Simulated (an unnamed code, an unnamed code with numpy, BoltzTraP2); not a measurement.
# MgS: Seebeck coefficient, 300 K against p-type doping, fitted and tested on a withheld row

System: MgS, 2 Mg and 2 S in the cell, space group P6_3mc. Cell as run: a = 3.985, b = 3.985, c = 6.359 Å, angles 90.0, 90.0, 120.0°, 4 atoms. From the study “MgS: band edges, effective masses and transport”.

Method: DFT LDA, scalar-relativistic, plane waves, PAW (unnamed code). Settings shared by all rows: cutoff 420 eV. Semilocal functionals usually give gaps that are too small, and light masses that are too light along with them.

Boltzmann transport in rigid bands with a constant relaxation time, without phonon drag. Mean of the diagonal.

Computed values, one withheld:

```
p-type doping (cm⁻³)  Seebeck coefficient, 300 K (μV/K)
            1.000e17                              767.6
            1.000e18                              569.3
            3.000e18                              475.0
            1.000e19                              372.6
            3.000e19                                  ?
            1.000e20                              190.7
            3.000e20                              129.8
            1.000e21                               94.7
```

**Question.** What Seebeck coefficient, 300 K should the row at p-type doping = 3.000e19 cm⁻³ hold? Fit a suitable law to the other rows.

**Law.** For a non-degenerate semiconductor the Seebeck coefficient moves by (k/e) ln 10 = 198 μV/K for each decade of carriers, a straight line in log10 n. Only rows with |S| over 200 μV/K (a picked bound, near the onset of degeneracy) and past any maximum of |S| are used. In symbols, S = c0 + c1 log10 n, with Seebeck coefficient, 300 K in μV/K.

**Fit.** Least squares on 4 rows: the means are 18.1193 for log10 n and 546.125 for the value; the sums about the means are Sxx = 2.17065 and Sxy = -428.927. So c1 = Sxy/Sxx = -197.603 and c0 = 546.125 − c1 × 18.1193 = 4126.55.

```
p-type doping (cm⁻³)  log10 n  computed     fit  computed − fit
            1.000e17       17     767.6  767.30            0.30
            1.000e18       18     569.3  569.70           -0.40
            3.000e18   18.477     475.0  475.44           -0.44
            1.000e19       19     372.6  372.09            0.51
```

The slope is -198 μV/K a decade, 100 % of the non-degenerate 198.

**Prediction.** At p-type doping = 3.000e19 cm⁻³, log10 n = 19.477, so the law predicts 277.84 μV/K. The computed value is 281.6 μV/K, 3.76 above the prediction (1.4 % of it). The row lies beyond the fitted rows, so this is an extrapolation. The miss is 9 times the rms residual of the fit, 0.42.

Measured cost of this study's runs, whether or not they are used above (unnamed code, LDA, MgS, 4 atoms, k-mesh 6×6×4, cutoff 420 eV), all on 2 threads of Arm Neoverse V1, shared host:

| run | dense mesh | runs | wall time |
| --- | --- | --- | --- |
| SCF | – | 1 | 1.6 s |
| cell relaxation | – | 2 | 6.9 to 8.7 s each |
| SCF, dense-mesh levels and bands, from a saved state | 18×18×10 | 1 | 24 s |
| SCF and states at listed k-points, from a saved state | – | 3 | 3.7 to 15 s each |

[Launcher and loader lines and one remark on files are left out of these logs.]

[Logs are printed without paths, hosts, clocks, repeated set-up lines and the standing remarks that a program may print on its own settings, such as how far it seeks lower states.]

[Hosts, paths, dates, database ids (printed as entryN), source tags and the programs' standing remarks are cut or masked in the printed files.]
